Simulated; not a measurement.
# TiO2 (Pbcn): Ti_i (4-fold void), q = +1, part 2 of 2

One charge state (+1) of a self-interstitial in TiO2 (Pbcn), run in a cell of 96 host atoms with 1 Ti put in.

Plane-wave PAW DFT, r2SCAN; relaxation and single points of a defect supercell at fixed charge in a uniform background.

So far: The structure; Geometry, r2SCAN.

**3. Single point**

Level of this step: plane-wave PAW DFT, r2SCAN; single point of a charged defect supercell on the structure relaxed with r2SCAN; PAW set soft_1.

The relaxed structure is kept and the sampling changed to a 2×2×2 shifted mesh. This run also reports how far each state near the gap is spread, and the spin density at the nuclei.

The sampling is now a 2×2×2 shifted mesh.

File qp1_M1.point/input.yaml:

```yaml
crystal:
  checkpoint: "../qp1_M1.relax.run"
  host: checkpoint
total_charge: 1
basis:
  ecutwfc: 500
  xc_grid: 2
hamiltonian:
  xc: r2scan
  pseudopotentials: { kind: paw, paw: { folder: soft_1 } }
kpoints:
  mp_grid: { grid: [2, 2, 2], shift: [0.5, 0.5, 0.5] }
magnetization:
  spin_polarized: true
  initial_magnetization: 1
  spin_locking: { lock_magnetization: hard }
scf:
  occupations: { method: fermi_dirac, width: 0.01 }
  max_iter: 60
output:
  forces: true
  eigenvalues: true
  charged_corrections:
    epsilon: [8.12, 6.56, 7.66]
    static_epsilon: [96.87, 32.6, 88.33]
    defect_position: [0.312369, 0.062218, 0.378465]
  eigenstates: { localisation: true }
  populations: true
  efg: {}
  band_densities: [{ bands: [v1, v1] }, { bands: [c1, c1] }]
  write_density: true
  write_potential: true
  volumetric_format: npy
  elf: true
checkpoint:
  read: "../qp1_M1.relax.run"
  write: "../qp1_M1.point.run"
  compress: false
  write_wavefunctions: false
  write_every: 100000
```

The run is started by

```
$ dft run input.yaml --threads 5 --pin off --max-ram 37683MiB --backend cuda --events-out ev --progress --plain --runs-dir out
```

Numbers of over 12 decimals in the logs are rounded to 6 here.

Output:

```text
[...]
crystal.checkpoint: the structure is that of <dir>, a `relax` run, at its step 11: its result, under r2scan at a charge of 1 e; 97 atoms read, 0 with a starting moment; crystal.structure_sha256 for this input is
[...]
concurrent solve slots: 4 of 5 are kept, ahead of what memory takes: no pass of the eigensolver takes more rounds on 4
[...]
GPU FFT provider: cuFFT
GPU libraries: cuBLAS 13.8.2, cuFFT 12.4.0, cuSOLVER 12.3.4
Crystal: 97 atoms, lattice volume = 981.528 Å³
Basis set: ecut = 500 eV, 24899 PW (Γ), exchange–correlation on 144×162×144 points (8 copies of the dense FFT grid, shifted against one another)
Bands: 487, of which v1, the nominal top of the filled ones, is band 390 counted from 1 (389 counted from 0)
Symmetry: 1 space group operations
[...]
k-points: 4 of 8 (time reversal used)
[...]
Stability of the state it starts from, as read at its close in the collinear treatment: not read, because the mixer in use, unlike msr1, does not test its closes by its own steps (another_mixer); its run was given moments
Starting moments: Σ|m| = 1 μB on 97 of 97 sites; this step starts from the density that it was given
[...]
GPU buffer pool allocated for 419904 grid points (all kernels)
[...]
SCF iter  12: F=-119199.194988 eV  HF=-119199.194988 eV  |F-HF|=6.45e-9  |Δ(HF+E_count)|=   2.68e-8  Δρ=2.60e-7 (↑2.42e-7 ↓2.60e-7)  dr2=8.68e-10  dr2_τ=3.26e-11  dr2_m=2.88e-10  M=1.000 μB ∫|m|=1.321 μB  ethr=1.00e-12  ⟨swp⟩=10.2  Hψ=21787  notcnv=0
SCF 1 converged in 12 iterations: F = -119199.194988 eV  dr2 = 8.68e-10
[...]
this state was not tested for a lower state beside it, because the mixer in use, unlike msr1, does not test its closes by its own steps (another_mixer; see scf.mixing.algorithm and scf.lower_state_search)
SCF converged after 12 iterations
Magnetization: 1.0000 μB (390.0000 up, 389.0000 down)
Absolute magnetization: 1.3251 μB (∫|ρ↑−ρ↓|, with the PAW one-centre terms)
[...]
Per-site moments (μB) at R_I (Å): [(0.010668, 0.763575), (0.00197781, 0.767361), (0.066543, 0.775720), [... 94 left out ...]
Free energy (F): -119199.194988 eV
[...]
Internal energy: -119199.194988 eV  (E = F + TS)
E sigma→0 (E₀):  -119199.194988 eV
Entropy (-TS):   -0.000000 eV (-0.000 meV/atom)
Fermi energy:    11.873100 (↑ 11.873806, ↓ 11.774629) eV
[...]
--- Forces (eV/Å), atoms counted from 1 ---
  atom   1  Ti    -0.02128794    -0.01741874    -0.02724134
  atom   2  Ti     0.00870269    -0.00000713     0.01179684
  [... 6 atoms left out ...]
  atom   9  O      0.01897030     0.00926720    -0.00056032
  atom  10  O      0.00995893    -0.00223012    -0.01645663
  [... 1 atom left out ...]
  atom  12  O     -0.00321058     0.01120122     0.00049884
  [... 2 atoms left out ...]
  atom  15  Ti     0.00111721    -0.01453974    -0.02867544
  [... 7 atoms left out ...]
  atom  23  O      0.00473769    -0.01119560    -0.00332887
  [... 1 atom left out ...]
  atom  25  Ti     0.00953349    -0.01623333     0.00026991
  [... 4 atoms left out ...]
  atom  30  O     -0.00608863    -0.00548494     0.03013721
  atom  31  O      0.00834626     0.00253014    -0.01133873
  [... 20 atoms left out ...]
  atom  52  Ti    -0.05637215     0.03251347     0.01176694
  [... 44 atoms left out ...]
  atom  97  Ti     0.00342182    -0.01267959     0.01199437
  max |Σ_I F_I| component: 7.69e-3 eV/Å
--- PAW observables at the nuclei: V_zz in 10²¹ V/m², potentials from the cell's mean, atoms counted from 1 ---
  [... 16 lines on atoms farther from the defect left out ...]
  atom   9  O  V_zz =    +2.286031   η = 0.5060   by run symmetry: allowed
            electrostatic potential = -625.113959 V   contact ρ = 2155.729215 e/Å³   contact ρ_s (e/Å³): all electrons +0.005707, valence +0.011886
  atom  10  O  V_zz =    -3.454387   η = 0.4265   by run symmetry: allowed
[...]
atom  12  O  V_zz =    +2.289321   η = 0.5007   by run symmetry: allowed
[...]
atom  15  Ti V_zz =    -1.565291   η = 0.8254   by run symmetry: allowed
[...]
atom  23  O  V_zz =    -3.438601   η = 0.4311   by run symmetry: allowed
[...]
atom  25  Ti V_zz =    +1.233771   η = 0.8139   by run symmetry: allowed
[...]
atom  30  O  V_zz =    -3.329667   η = 0.5489   by run symmetry: allowed
[...]
atom  31  O  V_zz =    -3.331227   η = 0.5443   by run symmetry: allowed
[...]
atom  52  Ti V_zz =    +3.084275   η = 0.1471   by run symmetry: allowed
[...]
atom  97  Ti V_zz =    -4.903716   η = 0.1222   by run symmetry: allowed
[...]
F Makov-Payne    = n/a  (the rows are of the electrons' constant alone; dft place-levels tells what screens the charge)
[...]
--- Band table (eV; the first three rows and the last of 8) ---
[...]
[... further k-points left out ...]
--- Löwdin populations: 97 sites ---
  site symbol       q [e]    m [muB]
     0     Ti     10.5141     0.0185
     1     Ti     10.5005     0.0030
  [... 6 atoms left out ...]
     8      O      6.7479     0.0036
     9      O      6.7526    -0.0054
  [... 1 atom left out ...]
    11      O      6.7475     0.0036
  [... 2 atoms left out ...]
    14     Ti     10.5575     0.0942
  [... 7 atoms left out ...]
    22      O      6.7526    -0.0051
  [... 1 atom left out ...]
    24     Ti     10.6460     0.4408
  [... 4 atoms left out ...]
    29      O      6.7368    -0.0081
    30      O      6.7363    -0.0082
  [... 20 atoms left out ...]
    51     Ti     10.5984    -0.0230
  [... 44 atoms left out ...]
    96     Ti     10.8881     0.2411
  spilling = 0.003203 (of n_electrons = 779.000000)
--- Band densities, each state counted as filled ---
  window                                       electrons  max residual (eV)  cut levels
  bands: [v1, v1]                    1.000000 + 1.000000             1.6e-4           0
  bands: [c1, c1]                    1.000000 + 1.000000             1.7e-4           0
```

Elapsed: 34 s, on 1 × NVIDIA H100 80GB HBM3 with 5 threads of AMD EPYC 7R13 (Zen 3), shared host; peak memory 3.6 GiB; 2.3 min of CPU time.

Reading the cycles: dr2 is the Hartree energy of the density residual (eV), the measure of convergence; HF is the Harris–Foulkes estimate of the energy, which meets the free energy F at convergence.

Under r2SCAN at a 2×2×2 shifted mesh the largest force component on this structure is 0.06 eV/Å.

From eigenstates.tsv, first k-point; energies on the run's zero. The participation number counts the atoms that a state is spread over, of 97; bands count from 0.

```tsv
spin	band	energy (eV)	occupation	participation	largest share on	share
down	383	8.582	1.00	47.2	O53	0.05
down	384	8.600	1.00	46.9	O72	0.05
down	385	8.637	1.00	39.5	O29	0.05
down	386	8.648	1.00	36.4	O6	0.05
down	387	8.715	1.00	53.7	O93	0.03
down	388	11.494	1.00	11.7	Ti97	0.21
down	389	12.052	0.00	39.7	Ti76	0.04
down	390	12.072	0.00	41.4	Ti73	0.04
down	391	12.084	0.00	34.1	Ti28	0.06
down	392	12.110	0.00	37.8	Ti62	0.06
down	393	12.120	0.00	38.1	Ti13	0.05
up	384	8.600	1.00	47.4	O72	0.05
up	385	8.637	1.00	38.9	O29	0.05
up	386	8.648	1.00	36.7	O6	0.05
up	387	8.715	1.00	53.9	O93	0.03
up	388	11.299	1.00	9.3	Ti97	0.21
up	389	11.705	1.00	12.7	Ti97	0.18
up	390	12.026	0.00	33.0	Ti25	0.06
up	391	12.063	0.00	35.6	Ti85	0.06
up	392	12.072	0.00	39.7	Ti50	0.05
up	393	12.089	0.00	35.0	Ti13	0.06
up	394	12.104	0.00	38.8	Ti73	0.05
```

Under r2SCAN at the first k-point of a 2×2×2 shifted mesh, the highest filled state is spin up, spread over 13 of 97 atoms, and the lowest empty one, 0.32 eV above it, is spin up, spread over 33 of 97 atoms.

Löwdin populations of the atoms near the centre, and their excess over far atoms of the same element, which can also hold differences between inequivalent host sites (the log counts sites from 0):

```tsv
atom	distance from the centre (Å)	electrons	excess
Ti97	0.57	10.888	0.387
O23	1.69	6.753	0.052
O9	1.70	6.748	0.047
O31	1.74	6.736	0.036
Ti52	1.98	10.598	0.097
O12	2.27	6.748	0.047
O30	2.39	6.737	0.036
O10	2.40	6.753	0.052
```

The largest moments in the atoms' spheres: Ti25 0.30, Ti97 0.15, Ti3 0.07, Ti15 0.06, Ti38 0.02, Ti74 0.02 μB.

Isotropic hyperfine couplings from the contact spin densities (Fermi contact term with core polarisation, no dipolar part), the largest:

```tsv
atom	isotope	distance from the centre (Å)	contact spin density (e/Å³)	A (MHz)
Ti25	47Ti	2.81	-0.388	14.5
Ti97	47Ti	0.57	-0.201	7.5
Ti3	47Ti	2.89	-0.111	4.2
Ti15	47Ti	2.85	-0.105	3.9
O32	17O	3.64	-0.0179	1.6
O41	17O	3.27	-0.0178	1.6
O10	17O	2.40	-0.0166	1.5
O23	17O	1.69	-0.0155	1.4
Ti28	47Ti	5.99	-0.0345	1.3
Ti76	47Ti	5.54	-0.0344	1.3
```

Spin density in the ac plane at fractional y = 0.062, through the centre, with atoms of Ti and O within 0.45 Å of it.

Ten even steps from '0' (-0.02 e/Å³) to '9' (0.17 e/Å³), each cell a mean:
```
1111111111111111111111111
1111111111111111111111111
1111111111111111111111111
1111111111111111111111111
1111111111111111111111111
1100111111111111111111111
1100011111111111111111111
1100011111111111111111111
1111111111111111111111111
1111111110011111111111111
1111111100011111111111111
1111111100011111111111111
1111243111011111111111110
0001397111001111111110000
0000159410000000011110000
0001128821000000011110000
1111115731111011111111111
1100012211111111111111111
1100011111111111111111111
1100111111111111111111111
1101111111111111111111111
1111111110011111111111111
1111111100011111111111111
1111111110011111111111111
```
Columns run along a (9.1 Å), rows up along c (9.8 Å). Atoms in or near the plane, at fractional coordinates: Ti at (0.97, 0.38), O at (0.12, 0.21), O at (0.39, 0.04), Ti at (0.00, 0.87), O at (0.11, 0.71), O at (0.38, 0.54), Ti at (0.53, 0.37), O at (0.62, 0.20), O at (0.89, 0.04), Ti at (0.50, 0.88), O at (0.61, 0.71), O at (0.88, 0.55), Ti at (0.25, 0.38).

ELF in the ac plane at fractional y = 0.062, through the centre, with atoms of Ti and O within 0.45 Å of it. It is the smooth field of the valence electrons, not physical close to the nuclei.

Ten even steps from '_' (0.01) to '@' (0.80), each cell a mean:
```
..____________==%%@@%%==::..__________..**@@@@##--
%%++..__________::--::++%%%%--__________..--::::**
%%@@--______________::%%%%@@**..______________**@@
%%##::....__________::##@@%%++....____________++@@
==--==##**::__________::==----**##==..________..==
::##@@@@@@##..__________..++@@@@@@%%--____________
**@@##**@@%%::__________--@@%%++%%@@++__________..
++@@%%%%@@##..____..____::%%@@%%@@%%--____....____
..**@@@@##::__..==****--__==%%@@%%==____--##%%**..
....----::____==@@@@@@%%--__::----..__--%%@@@@@@**
::__________::%%@@**##@@**..__________**@@##**@@%%
..__________::##@@##%%@@++____________++@@@@%%@@**
..____..__..--::**%%%%++::::..________::##%%##==--
##--....::##%%##------::**%%**::________..::::**%%
@@**::::**%%##%%**::::++%%%%@@++____________++@@%%
%%==::::==%%%%%%++....==%%%%%%==..__________--%%@@
--::****----**==........==++====++==..________::++
--%%@@@@%%++..____________--##@@@@@@==____________
**@@##++@@%%--__________::%%@@**##@@##..__________
==@@@@%%@@##..____..____..##@@##%%@@++______..____
..++%%@@##::__..==####==__--%%@@@@**..__::**##**::
..__::--::____==@@@@@@@@==__::====..__..**@@@@@@##
==__________..%%@@****@@##..__________==@@%%++%%@@
::__________..%%@@%%%%@@++____________==@@@@%%@@%%
```
Columns run along a (9.1 Å), rows up along c (9.8 Å). Atoms in or near the plane, at fractional coordinates: Ti at (0.97, 0.38), O at (0.12, 0.21), O at (0.39, 0.04), Ti at (0.00, 0.87), O at (0.11, 0.71), O at (0.38, 0.54), Ti at (0.53, 0.37), O at (0.62, 0.20), O at (0.89, 0.04), Ti at (0.50, 0.88), O at (0.61, 0.71), O at (0.88, 0.55), Ti at (0.25, 0.38).

ELF of down spins in the ac plane at fractional y = 0.062, through the centre, with atoms of Ti and O within 0.45 Å of it. It is the smooth field of the valence electrons, not physical close to the nuclei.

Ten even steps from '0' (0.01) to '9' (0.80), each cell a mean:
```
1000000489842100000169973
8510000023258830000013236
9930000000288961000000069
8721100000279851100000059
4347620000024336741000014
2799971000001599983000000
6976982000003985895000001
5988971001002898983001100
1699720146630489840037861
1133200599983024310389996
2000002896796100000697698
1000002797895000000599896
1000012368852210000278743
7311268733326862000012268
9622698962258895000000588
8422488851148884100000389
3266336311114544541000025
3899851000000379994000000
6975983000002896797100000
4998971001001797895000100
1589730147740389961026762
1023200499994024410169997
4000001896697100000498589
2000001898895000000499898
```
Columns run along a (9.1 Å), rows up along c (9.8 Å). Atoms in or near the plane, at fractional coordinates: Ti at (0.97, 0.38), O at (0.12, 0.21), O at (0.39, 0.04), Ti at (0.00, 0.87), O at (0.11, 0.71), O at (0.38, 0.54), Ti at (0.53, 0.37), O at (0.62, 0.20), O at (0.89, 0.04), Ti at (0.50, 0.88), O at (0.61, 0.71), O at (0.88, 0.55), Ti at (0.25, 0.38).

From the caveats of place-levels on the r2SCAN run of this state at a 2×2×2 shifted mesh, each cut to its opening words:

- charge +1 (1 μB): it parts from the run at its places by a charge that spreads by about 4.3 Å along one vector (1.9 Å or more is wide), by its potential at epsilon [8.12, 6.56, [...]
- charge +1 (1 μB): its displacements don't fall off away from the defect: farther atoms stand 0.016 Å off the host's places
- charge +1 (1 μB): flagged: stability check not made

**4. Results**

| Item | Value |
| --- | --- |
| charge | +1 |
| total moment | 1.00 μB, locked in the input |
| energy gained in the first finished relaxation of this state as set up | 13.13 eV, from the start as set up |
| largest displacement from the places given at the start | 0.57 Å |
| neighbours of Ti97 | O 1.96, O 1.96, O 1.98, O 1.98, O 1.99, O 2.00 Å |
| highest filled state at the first k-point | spin up, spread over 13 of 97 atoms |
| lowest empty state at the first k-point | 0.32 eV above it, spin up, spread over 33 of 97 atoms |
| largest moment in an atom's sphere | 0.30 μB on Ti25 |

At charge +1 the cell relaxes by 13.13 eV from its start (a figure that depends in part on that start) in its first finished relaxation; after the last one (r2SCAN) atoms stand up to 0.57 Å from the places given at the start; at the first k-point the highest filled state is spread over 13 of 97 atoms and the lowest empty one lies 0.32 eV above it. place-levels (r2SCAN) holds charge +1 at 1 μB, and puts (+2/+1) at 2.96 eV and (+1/0) at 3.08 eV above the valence top, with a gap of 3.05 eV. The energy fell by 13.129 eV from the randomly displaced start; against the sites as typed, Ti97 ends farthest off, by 0.57 Å, once the mean shift is taken out. Against a neutral run at the same places, place-levels reads the difference in charge as wide (4.28 Å where it is widest against the cell, wide from 1.91 Å); the carrier so read can be that of either run. Limits: r2SCAN makes the gap too small and tends to spread out bound carriers.

[Logs are printed without paths, hosts, clocks, repeated set-up lines and the standing remarks that a program may print on its own settings, such as how far it seeks lower states.]

[Hosts, paths, dates, database ids (printed as entryN), source tags and the programs' standing remarks are cut or masked in the printed files.]

[A defect's name tells the site on which it was built; relaxed atoms can leave that site.]

[For some hosts the program warned that the k-mesh of the response run may be too coarse for force constants and the static dielectric constant; such warnings are not shown here.]
